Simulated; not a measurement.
Records of electronic-structure calculations.

```xyz
6
Lattice="3.667 0.000 0.000 0.000 3.667 0.000 0.000 0.000 5.829" Properties=species:S:1:pos:R:3 pbc="T T T" subject="Magnetic state of LiFeP from several starts" method="PBEsol; plane-wave spin-polarised DFT, collinear, default PAW files, self-consistent single point (and 1 further level or step)" program="unnamed code" settings_of_one_run="cutoff 420 eV, 10×10×6 k-mesh, Fermi-Dirac occupations, smearing width 0.15 eV, search for lower states off, start orbitals atoms" cost="2 runs, 26 s in all on 8 threads of Arm Neoverse V1, shared host (the runs of this entry)" notes="The program’s warnings: seeded moment not kept. Functional: PBEsol. The cell is a computed entry of a database, at its computed volume; whether it is the phase that this substance takes at low temperature was not checked, so the results belong to this structure alone. The program’s own search for lower states was off in the run that this rests on." lowest_state_found="non-magnetic" starts_that_kept_a_moment="0 of 2"
Li    0.000    1.833    3.815
Li    1.833    0.000    2.014
Fe    0.000    0.000    0.000
Fe    1.833    1.833    0.000
P     1.833    0.000    4.639
P     0.000    1.833    1.190
```

[Logs and program files are shortened in this print: banners, set-up blocks, solver, clock and traceback lines can be left out without a mark of their own.]

[Logs are printed without paths, hosts, clocks, repeated set-up lines and the standing remarks that a program may print on its own settings, such as how far it seeks lower states.]

[Hosts, paths, dates, database ids (printed as entryN), source tags and the programs' standing remarks are cut or masked in the printed files.]

[Where a cell is said to come from a database of computed structures, the database is the Materials Project.]
